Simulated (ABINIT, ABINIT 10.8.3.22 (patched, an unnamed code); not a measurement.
**Converging GW for RbBr (Pm-3m) in ABINIT**

What does each rung of G0W0 on RbBr (Pm-3m) cost, and what does it buy?

Method: LDA and many-body steps on it, plane waves, in ABINIT 10.8.3.22 (patched build).

Most raw output is cut from this account.

### 1. Starting point

Symmetry: Pm-3m, No. 221, cubic system. The conventional cell has a = 4.126 Å, b = 4.126 Å, c = 4.126 Å, α = 90.00°, β = 90.00°, γ = 90.00°. Nearest to Rb lie 8 Br at 3.57 Å. Nearest to Br lie 8 Rb at 3.57 Å. Farther neighbours and most contacts between anions are not listed.

The cell and positions are those that the Materials Project relaxed with its own functionals (PBE, PBE+U or r2SCAN), kept fixed. This is not the form that RbBr usually takes at ambient conditions.

### 2. Empty states on the mesh, 4×4×4 mesh, 134 bands

This step: ABINIT 10.8.3.22 (patched build); DFT, LDA, plane waves, norm-conserving pseudopotentials.

The sums over transitions need many empty states on a uniform mesh; this step solves for them.

Contents of run.abi:

```
acell 3*1.0 Angstrom
rprim 
  4.126077300000 0.000000000000 0.000000000000
  0.000000000000 4.126077300000 0.000000000000
  0.000000000000 0.000000000000 4.126077300000
ntypat 2
znucl 37 35
natom 2
typat 1 2
xred 
  0.000000000000 0.000000000000 0.000000000000
  0.500000000000 0.500000000000 0.500000000000
pp_dirpath "pseudos"
pseudos "Rb.upf, Br.upf"
ecut 18
ngkpt 4 4 4
nshiftk 1
shiftk 0 0 0
kptopt 1
chksymbreak 0
iscf -2
irdden 1
istwfk *1
nband 134
nbdbuf 12
tolwfr 1e-09
nstep 60
prtvol 0
indata_prefix "in"
outdata_prefix "out"
tmpdata_prefix "tmp"
```

The run is started by

```bash
abinit run.abi > log
```

Elapsed: 62 s, on 1 MPI rank of Arm Neoverse V2, shared host; peak memory 0.09 GiB.

This step gave:

```yaml
gap: 3.673 eV
k_of_the_valence_top: 0.5, 0.5, 0
k_of_the_conduction_bottom: 0, 0, 0
least_direct_gap: 3.832 eV
k_points_computed: 10
lowest_point_of_the_top_converged_band_above_the_valence_top: 72.8661 eV
```

On this mesh the gap is 3.673 eV.

The density comes from a self-consistent run that is not shown.

### 3. Screening, 4×4×4 mesh, 22 bands, screening to 62.6 eV

The RPA dielectric matrix is built and inverted for each q.

This step: RPA screening on LDA, plane waves, norm-conserving pseudopotentials.

Edit run.abi of step 2 so:

```diff
@@ -20,10 +20,11 @@
 chksymbreak 0
-iscf -2
-irdden 1
 istwfk *1
-nband 134
-nbdbuf 12
-tolwfr 1e-09
-nstep 60
-prtvol 0
+occopt 1
+irdwfk 1
+optdriver 3
+nband 22
+ecuteps 2.3
+inclvkb 2
+awtr 1
+symchi 1
 indata_prefix "in"
```

The run is started by

```bash
abinit run.abi > log
```

It took 4.7 s on 1 MPI rank; peak memory 0.09 GiB.

This step gave:

```
ε∞ with local fields, on this mesh, along the program's q direction : 2.846
the same without local fields                                       : 3.332
plasma frequency                                                    : 17.72 eV
plane waves in the screening matrix                                 : 81
```

Local fields lower ε∞ by 15 %. On a Γ-centred mesh this coarse the value itself is usually too large, while a short band sum pulls it down.

### 4. 22 bands, 62.6 eV

The self-energy is evaluated for the states that the input lists, and the levels follow from it, in one-shot runs by the linearised quasiparticle equation.

This step: G0W0 on LDA, plane waves, norm-conserving pseudopotentials.

Edit run.abi of step 3 so:

```diff
@@ -23,8 +23,17 @@
 irdwfk 1
-optdriver 3
+optdriver 4
 nband 22
+gwcalctyp 0
+ecutsigx 18
+symsigma 1
+nkptgw 2
+kptgw 
+  0.5000000000 0.5000000000 0.0000000000
+  0.0000000000 0.0000000000 0.0000000000
+bdgw 
+  6 10
+  6 11
 ecuteps 2.3
-inclvkb 2
-awtr 1
-symchi 1
+irdscr 1
+ppmodel 1
 indata_prefix "in"
```

The run is started by

```bash
abinit run.abi > log
```

It took 2.9 s on 1 MPI rank; peak memory 0.11 GiB.

Numbers from this step:

| Property | Result |
| --- | --- |
| G0W0 gap on the points computed | 6.150 eV |
| starting gap on the mesh | 3.673 eV |
| k of the valence top | 0.5, 0.5, 0 |
| k of the conduction bottom | 0, 0, 0 |
| Z at the valence top | 0.818 |
| Z at the conduction bottom | 0.866 |
| least direct G0W0 gap on the computed points | 6.337 eV |

The gap on the mesh goes from 3.67 eV to 6.15 eV, a correction of +2.48 eV.

### 5. Screening, 4×4×4 mesh, 54 bands, screening to 114.3 eV

This step: RPA screening on LDA, plane waves, norm-conserving pseudopotentials.

Edit run.abi of step 4 so:

```diff
@@ -23,17 +23,8 @@
 irdwfk 1
-optdriver 4
-nband 22
-gwcalctyp 0
-ecutsigx 18
-symsigma 1
-nkptgw 2
-kptgw 
-  0.5000000000 0.5000000000 0.0000000000
-  0.0000000000 0.0000000000 0.0000000000
-bdgw 
-  6 10
-  6 11
-ecuteps 2.3
-irdscr 1
-ppmodel 1
+optdriver 3
+nband 54
+ecuteps 4.2
+inclvkb 2
+awtr 1
+symchi 1
 indata_prefix "in"
```

The run is started by

```bash
abinit run.abi > log
```

The job ended after 24 s (1 MPI rank; peak memory 0.19 GiB).

This step gave:

```yaml
eps_infinity_with_local_fields_on_this_mesh_along_the_program_s_q_direction: 2.854
the_same_without_local_fields: 3.389
plasma_frequency: 17.72 eV
plane_waves_in_the_screening_matrix: 179
```

### 6. 54 bands, 114.3 eV

This step: G0W0 on LDA, plane waves, norm-conserving pseudopotentials.

Edit run.abi of step 5 so:

```diff
@@ -23,8 +23,17 @@
 irdwfk 1
-optdriver 3
+optdriver 4
 nband 54
+gwcalctyp 0
+ecutsigx 18
+symsigma 1
+nkptgw 2
+kptgw 
+  0.5000000000 0.5000000000 0.0000000000
+  0.0000000000 0.0000000000 0.0000000000
+bdgw 
+  6 10
+  6 11
 ecuteps 4.2
-inclvkb 2
-awtr 1
-symchi 1
+irdscr 1
+ppmodel 1
 indata_prefix "in"
```

The run is started by

```bash
abinit run.abi > log
```

Run time: 12 s. Hardware: 1 MPI rank; peak memory 0.21 GiB.

Numbers from this step:

```yaml
g0w0_gap_on_the_points_computed: 6.122 eV
starting_gap_on_the_mesh: 3.673 eV
k_of_the_valence_top: 0.5, 0.5, 0
k_of_the_conduction_bottom: 0, 0, 0
z_at_the_valence_top: 0.808
z_at_the_conduction_bottom: 0.857
least_direct_g0w0_gap_on_the_computed_points: 6.298 eV
```

Against G0W0 in ABINIT (4×4×4 mesh, 22 bands, screening to 62.6 eV, Godby-Needs plasmon pole), the gap moves by −0.028 eV.

### 7. Screening, 4×4×4 mesh, 122 bands, screening to 176.9 eV

This step: RPA screening on LDA, plane waves, norm-conserving pseudopotentials.

Edit run.abi of step 6 so:

```diff
@@ -23,17 +23,8 @@
 irdwfk 1
-optdriver 4
-nband 54
-gwcalctyp 0
-ecutsigx 18
-symsigma 1
-nkptgw 2
-kptgw 
-  0.5000000000 0.5000000000 0.0000000000
-  0.0000000000 0.0000000000 0.0000000000
-bdgw 
-  6 10
-  6 11
-ecuteps 4.2
-irdscr 1
-ppmodel 1
+optdriver 3
+nband 122
+ecuteps 6.5
+inclvkb 2
+awtr 1
+symchi 1
 indata_prefix "in"
```

The run is started by

```bash
abinit run.abi > log
```

Run time: 1.9 min. Hardware: 1 MPI rank; peak memory 0.36 GiB.

Numbers from this step:

```yaml
eps_infinity_with_local_fields_on_this_mesh_along_the_program_s_q_direction: 2.855
the_same_without_local_fields: 3.391
plasma_frequency: 17.72 eV
plane_waves_in_the_screening_matrix: 389
```

### 8. 122 bands, 176.9 eV

This step: G0W0 on LDA, plane waves, norm-conserving pseudopotentials.

Edit run.abi of step 7 so:

```diff
@@ -23,8 +23,17 @@
 irdwfk 1
-optdriver 3
+optdriver 4
 nband 122
+gwcalctyp 0
+ecutsigx 18
+symsigma 1
+nkptgw 2
+kptgw 
+  0.5000000000 0.5000000000 0.0000000000
+  0.0000000000 0.0000000000 0.0000000000
+bdgw 
+  6 10
+  6 11
 ecuteps 6.5
-inclvkb 2
-awtr 1
-symchi 1
+irdscr 1
+ppmodel 1
 indata_prefix "in"
```

The run is started by

```bash
abinit run.abi > log
```

Wall time 1.7 min (1 MPI rank); peak memory 0.45 GiB.

Numbers from this step:

| Quantity | Value |
| --- | --- |
| G0W0 gap on the points computed | 6.284 eV |
| starting gap on the mesh | 3.673 eV |
| k of the valence top | 0.5, 0.5, 0 |
| k of the conduction bottom | 0, 0, 0 |
| least direct G0W0 gap on the computed points | 6.453 eV |

Against G0W0 in ABINIT (4×4×4 mesh, 54 bands, screening to 114.3 eV, Godby-Needs plasmon pole), the gap moves by +0.162 eV.

### 9. The runs together

Times are wall times on 1 MPI rank of Arm Neoverse V2, shared host, good to a factor of about two. A run's time includes the screening step that it read.

```csv
run,mesh,bands,screening cutoff (eV),DFT gap (eV),gap on the mesh (eV),direct (eV),ε∞ used,time
"22 bands, 62.6 eV",4×4×4,22,62.6,3.673,6.150,6.337,2.85,7.7 s
"54 bands, 114.3 eV",4×4×4,54,114.3,3.673,6.122,6.298,2.85,36 s
"122 bands, 176.9 eV",4×4×4,122,176.9,3.673,6.284,6.453,2.85,3.6 min
```

### 10. Summary of results

| Property | Result |
| --- | --- |
| 22 bands, 62.6 eV | 6.150 eV |
| 54 bands, 114.3 eV | 6.122 eV |
| 122 bands, 176.9 eV | 6.284 eV |
| known limits | not at the basis limit; no spin-orbit coupling; coarse k mesh |

What this shows: From the first rung to the last the gap moves by +0.13 eV for 29 times the time. The gap turns back along the series, so no limit is drawn from it. In the G0W0 runs levels were corrected at 2 k points alone, so a gap called «on the mesh» is the least over those, and an edge elsewhere would be missed. The 4×4×4 mesh is coarse for this cell, which bears on the long-range parts of exchange and screening. The many-body steps are scalar-relativistic: spin-orbit coupling is not in them.

[Paths, hosts, dates, memory and timing lines, banners, echoed tables and standing remarks are left out of the program output.]

[Logs are printed without paths, hosts, clocks, repeated set-up lines and the standing remarks that a program may print on its own settings, such as how far it seeks lower states.]

[Runs of the session that timed out or met a known fault of the program may be left out.]

[Hosts, paths, dates, database ids (printed as entryN), source tags and the programs' standing remarks are cut or masked in the printed files.]

[G0W0 gaps are taken among the corrected bands and points alone; a level outside them can change the order at an edge.]

[Where the unnamed code stands beside ABINIT at settings called matched, ABINIT's density can come from a denser mesh and the files from another edition; pairs whose starting gaps differed by over 0.03 eV were left out, so agreement reads better than it is.]
